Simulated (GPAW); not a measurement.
# B on a Si site (antisite) in SiB6: the B K absorption edge, part 3 of 3

Aim: near-edge spectra at the defect, next to it and farther off in B on a Si site (antisite) in SiB6.

GPAW 26.7.0; X-ray absorption from dipole matrix elements to empty bands, plane-wave PAW PBE.

So far. Step 6 (Spectrum with XCH, B atom 7): Main maxima below 21 eV (height): 1.5 eV (1.03), 4.3 eV (1.13), 8.1 eV (1.51) and 12.0 eV (1.45). A K edge sees empty p states on the absorber. Step 6 (Spectrum with XCH, B atom 7): The total-energy difference is 186.27 eV. The functional leaves an error of a few eV in such absolute values.

### Step 7. Spectrum with XCH, B atom 18

The holes are 7.2 Å apart. The excited electron is kept in the cell, where it fills the lowest empty states and screens the hole. After the field has converged, empty bands are computed with the density fixed and the dipole matrix elements are summed.

The absorber has 1 B at 1.64 Å and 4 B at 1.76 Å (5-fold; 3.0 Å from the defect atom).

Input file xas.py:

```python
import numpy as np
from ase import Atoms
from ase.parallel import parprint, paropen
from gpaw import GPAW, PW, FermiDirac, Mixer, MixerDif, setup_paths
from gpaw.test import gen
setup_paths.insert(0, '.')
gen('B', name='fch1s', xcname='PBE', corehole=(1, 0, 1), write_xml=True)
from gpaw.mpi import world
world.barrier()

atoms = Atoms('BSi3B24',
    cell=[[4.13, 4.13, 4.13],
     [-4.13, 4.13, -4.13],
     [-4.13, -4.13, 4.13]],
    scaled_positions=[[0, 0, 0],
     [0, 0.5, 0.5],
     [0.5, 0, 0.5],
     [0.5, 0.5, 0],
     [0.6509696, 0, 0.1503079],
     [0.6509696, 0.5006618, 0.6509696],
     [0.1503079, 0, 0.6509696],
     [0.1503079, 0.4993382, 0.1503079],
     [0.3490304, 0, 0.8496921],
     [0.3490304, 0.4993382, 0.3490304],
     [0.8496921, 0, 0.3490304],
     [0.8496921, 0.5006618, 0.8496921],
     [0.6509696, 0.1503079, 0],
     [0.6509696, 0.6509696, 0.5006618],
     [0.1503079, 0.1503079, 0.4993382],
     [0.1503079, 0.6509696, 0],
     [0.5006618, 0.8496921, 0.8496921],
     [0.4993382, 0.3490304, 0.3490304],
     [0, 0.8496921, 0.3490304],
     [0, 0.3490304, 0.8496921],
     [0.3490304, 0.8496921, 0],
     [0.3490304, 0.3490304, 0.4993382],
     [0.8496921, 0.8496921, 0.5006618],
     [0.8496921, 0.3490304, 0],
     [0.4993382, 0.1503079, 0.1503079],
     [0.5006618, 0.6509696, 0.6509696],
     [0, 0.1503079, 0.6509696],
     [0, 0.6509696, 0.1503079]],
    magmoms=[0.5, 0.0, 0.0, 0.0, 0.0, 0.0, 0.0, 0.0, 0.0, 0.0, 0.0, 0.0, 0.0, 0.0, 0.0, 0.0, 0.0, 0.0, 0.0, 0.0, 0.0, 0.0, 0.0, 0.0, 0.0, 0.0, 0.0, 0.0],
    pbc=True)
atoms.calc = calc = GPAW(legacy_gpaw=True, mode=PW(400, force_complex_dtype=True), xc='PBE', setups={17: 'fch1s'},
    kpts={'size': (3, 3, 3), 'gamma': True}, occupations=FermiDirac(0.1),
    charge=-1, mixer=MixerDif(0.05, 8, 50), maxiter=150,
    convergence={'density': 0.0001, 'eigenstates': 1e-6}, txt='scf.txt')
energy = atoms.get_potential_energy() + calc.get_reference_energy()
ef = calc.get_fermi_level()
out = dict(energy=energy, fermi=ef, forces=atoms.get_forces().tolist(), magmoms=atoms.get_magnetic_moments().tolist())
parprint(f'all-electron energy {energy:.4f} eV, Fermi level {ef:.4f} eV')
ev = np.array([[calc.get_eigenvalues(k, s) for k in range(len(calc.get_ibz_k_points()))] for s in range(calc.get_number_of_spins())])
out['homo'], out['lumo'], out['counts'] = ev[ev < ef].max(), ev[ev > ef].min(), sorted(set((ev < ef).sum((0, 2)).tolist()))
out['filled'] = (ev[:, 0] < ef).sum(1).tolist()

from ase.units import Ha
from gpaw.xas import dipole_matrix_elements
nb = int(calc.get_number_of_electrons() / 2) + 133
top, nb = nb, nb + 8 + nb // 12
nscf = calc.fixed_density(kpts={'size': (4, 4, 4), 'gamma': True}, nbands=nb,
    convergence={'bands': top, 'eigenstates': 5e-3}, maxiter=60, txt='nscf.txt')
cell = atoms.cell.array
ops = [cell.T @ U.T @ np.linalg.inv(cell.T) for U in nscf.wfs.kd.symmetry.op_scc]
E = np.arange(-6, 28, 0.1)
fwhm = np.interp(E, [4, 25], [0.9, 3.5])
Y, X, zero, highest = 0, 0, 1e9, 1e9
for spin in range(nscf.get_number_of_spins()):
    wfs = nscf.wfs
    mine = wfs.bd.get_slice()  # this rank's bands
    A = dipole_matrix_elements(wfs.setups[17])
    eps = np.zeros((wfs.kd.nibzkpts, nb))
    d = np.zeros((3, A.shape[1], wfs.kd.nibzkpts, nb), complex)
    for kpt in wfs.kpt_u:
        if kpt.s == spin and 17 in kpt.P_ani:
            eps[kpt.k, mine] = kpt.eps_n * Ha
            d[:, :, kpt.k, mine] = (kpt.weight * wfs.nspins / 2) ** 0.5 * np.inner(A, kpt.P_ani[17])
    world.sum(eps)
    world.sum(d)
    T = np.einsum('amkn,bmkn->abkn', d, d.conj()).real
    T = sum(np.einsum('ai,ijkn,bj->abkn', R, T, R) for R in ops) / len(ops)
    empty = eps > ef
    zero, highest = min(zero, eps[empty].min()), min(highest, eps[:, top - 1].min())
    lines = [(eps, T, empty)] if spin == 0 else lines + [(eps, T, empty)]
for eps, T, empty in lines:
    f = np.einsum('aakn->akn', T).reshape(3, -1)
    x = eps.ravel() - zero
    w = np.interp(x, E, fwhm) / 2.35482
    g = np.exp(-0.5 * ((E[:, None] - x) / w) ** 2) / (w * (2 * np.pi) ** 0.5)
    Y = Y + (f * empty.ravel()) @ g.T
    X = X + (f * ~empty.ravel()) @ g.T
out.update(E=E.round(2).tolist(), xas=Y.tolist(), xes=X.tolist(), zero=zero, valid=highest - zero, nk=len(eps), nb=nb)
for i in range(0, len(E), 10):
    parprint(f'{E[i]:7.2f}', *(f'{v:10.3e}' for v in Y[:, i]))
import json
with paropen('out.json', 'w') as f:
    json.dump(out, f)
```

On the command line:

```
OMP_NUM_THREADS=1 mpirun -n 4 gpaw python xas.py
```

Numbers of over 12 decimals in the logs are rounded to 6 here.

The program printed:

```text
Input parameters:
  charge: -1
  convergence: {density: 0.0001,
                eigenstates: 1e-06}
  kpts: {gamma: True,
         size: (3, 3, 3)}
  maxiter: 150
  mixer: {backend: pulay,
          beta: 0.05,
          method: difference,
          nmaxold: 8,
          weight: 50}
  mode: {ecut: 400.0,
         force_complex_dtype: True,
         name: pw}
  occupations: {fixmagmom: False,
[...]
2s:      -0.872538    -0.873275
2p:      -0.649578    -0.650581
*d:                   -0.077574
*f:                   -0.014711
-------------------------------
all-electron energy -40377.3161 eV, Fermi level 6.2532 eV
  -6.00  4.252e-62  2.759e-61  2.759e-61
  -5.00  2.315e-45  1.048e-44  1.048e-44
  -4.00  1.497e-31  5.124e-31  5.124e-31
  -3.00  1.092e-20  3.123e-20  3.123e-20
[...]
26.00  2.897e-04  4.048e-04  4.048e-04
  27.00  2.907e-04  4.297e-04  4.297e-04
[key lines of the parts left out:]
Converged after 19 iterations.
Dipole moment: (0.056897, 0.001474, 0.001474) |e|*Ang
Free energy:   -188.154338
Fermi level: 6.25324
```

It took 4.9 min on 4 MPI ranks of Intel Xeon Platinum 8488C (Sapphire Rapids), shared host; peak memory 0.68 GiB.

The B K spectrum, B atom 18, excited-electron core hole (neutral cell) (energy from the lowest empty level; intensity scaled to a mean of 1 over the first 20 eV):

```
E (eV)  isotropic  ε ∥ x  ε ∥ y
  -2.0       0.00   0.00   0.00
  -1.4       0.00   0.00   0.00
  -0.8       0.00   0.00   0.00
  -0.2       0.03   0.01   0.04
   0.4       0.25   0.06   0.34
   1.0       0.79   0.16   1.11
   1.6       1.02   0.14   1.45
   2.2       0.73   0.08   1.05
   2.8       0.70   0.05   1.03
   3.4       0.71   0.05   1.04
   4.0       1.02   0.13   1.47
   4.6       1.01   0.27   1.38
   5.2       0.69   0.25   0.91
   5.8       0.65   0.35   0.80
   6.4       0.76   0.76   0.76
   7.0       1.06   1.35   0.91
   7.6       1.42   1.74   1.25
   8.2       1.50   1.69   1.40
   8.8       1.37   1.38   1.37
   9.4       1.22   1.15   1.26
  10.0       1.17   1.15   1.18
  10.6       1.24   1.32   1.20
  11.2       1.37   1.53   1.29
  11.8       1.45   1.67   1.34
  12.4       1.43   1.67   1.31
  13.0       1.35   1.56   1.24
  13.6       1.27   1.41   1.19
  14.2       1.22   1.31   1.17
  14.8       1.20   1.30   1.14
  15.4       1.17   1.36   1.08
  16.0       1.11   1.38   0.98
  16.6       1.00   1.35   0.82
  17.2       0.84   1.28   0.63
  17.8       0.70   1.19   0.45
  18.4       0.60   1.09   0.35
  19.0       0.56   1.01   0.33
  19.6       0.56   0.94   0.37
  20.2       0.60   0.91   0.44
  20.8       0.64   0.93   0.50
  21.4       0.69   0.97   0.54
```

Main maxima below 21 eV (height): 1.5 eV (1.03), 4.3 eV (1.13), 8.1 eV (1.51) and 12.0 eV (1.45). 

The total-energy difference is 186.27 eV.

### Step 8. Site by site

```
atom                                                          surroundings  onset shift (eV)  energy of the highest intensity below 16 eV
   7  1 B at 1.64 Å and 4 B at 1.76 Å (5-fold; 3.0 Å from the defect atom)             +0.00                                          8.1
  18  1 B at 1.64 Å and 4 B at 1.76 Å (5-fold; 3.0 Å from the defect atom)             +0.00                                          8.1
```

On one energy scale, from the first site's zero:

```
E (eV)  atom 7  atom 18
  -2.0    0.00     0.00
  -1.0    0.00     0.00
   0.0    0.06     0.06
   1.0    0.79     0.79
   2.0    0.83     0.83
   3.0    0.71     0.71
   4.0    1.02     1.02
   5.0    0.76     0.76
   6.0    0.67     0.67
   7.0    1.06     1.06
   8.0    1.50     1.50
   9.0    1.31     1.31
  10.0    1.17     1.17
  11.0    1.33     1.33
  12.0    1.45     1.45
  13.0    1.35     1.35
  14.0    1.23     1.23
  15.0    1.19     1.19
  16.0    1.11     1.11
  17.0    0.90     0.90
  18.0    0.66     0.66
  19.0    0.56     0.56
  20.0    0.58     0.58
  21.0    0.66     0.66
```

### Step 9. Summary of results

| Item | Value |
| --- | --- |
| absorber and edge | B K, atom 7 of the ground-state input (counted from 1) |
| surroundings | 1 B at 1.64 Å and 4 B at 1.76 Å (5-fold; 3.0 Å from the defect atom) |
| highest intensity below 16 eV | 8.1 eV above the zero, height 1.51 |
| photon energy of the zero (spin-polarised hole, raw) | 186.3 eV (uncertain by a few eV) |

The B K edge of atom 7, with 1 B at 1.64 Å and 4 B at 1.76 Å (5-fold; 3.0 Å from the defect atom), has its highest intensity of the first 16 eV at 8.1 eV above the zero, near 194 eV in photon energy (uncertain by a few eV), 1.5 times the mean level of the first 20 eV (Gaussian full width 0.9 eV up to 4 eV, rising linearly to 3.5 eV at 25 eV). The B K spectra of the 2 sites differ in shape by up to 0 % r.m.s. after the best shift, and their zeros spread over 0.00 eV. The sites prove equivalent by symmetry, so this is no comparison of near and far. At the B K edge of atom 7 polarisation matters most near 4.2 eV, where the curves differ by 1.4 on this scale. The hole lies in one spin channel, while the script sums the empty states of both and takes the lower zero; where the two channels are split, this blurs and shifts the curve. The cell shows no gap over 0.35 eV; the host's own band filling, the defect's levels or the functional may be the cause. The starting moments shrank to 0.00 μB or less, so this is hardly a magnetic state. In so small a cell the defects form an ordered array, and no site is far from one. The mesh is coarse (0.27 Å⁻¹ between points), so small maxima may be mesh ripples.

[Banner, clock and machine lines of the logs are left out without a mark of their own.]

[Logs are printed without paths, hosts, clocks, repeated set-up lines and the standing remarks that a program may print on its own settings, such as how far it seeks lower states.]

[Hosts, paths, dates, database ids (printed as entryN), source tags and the programs' standing remarks are cut or masked in the printed files.]

[Lists of maxima count a maximum above −3 eV only where it reaches 4 % of the highest in the window and stands out from its surroundings by 2 % of it (1.5 % where it reaches 55 %); shoulders and weaker maxima are passed over, and of the rest the first, up to two pre-edge ones and the few strongest are named.]
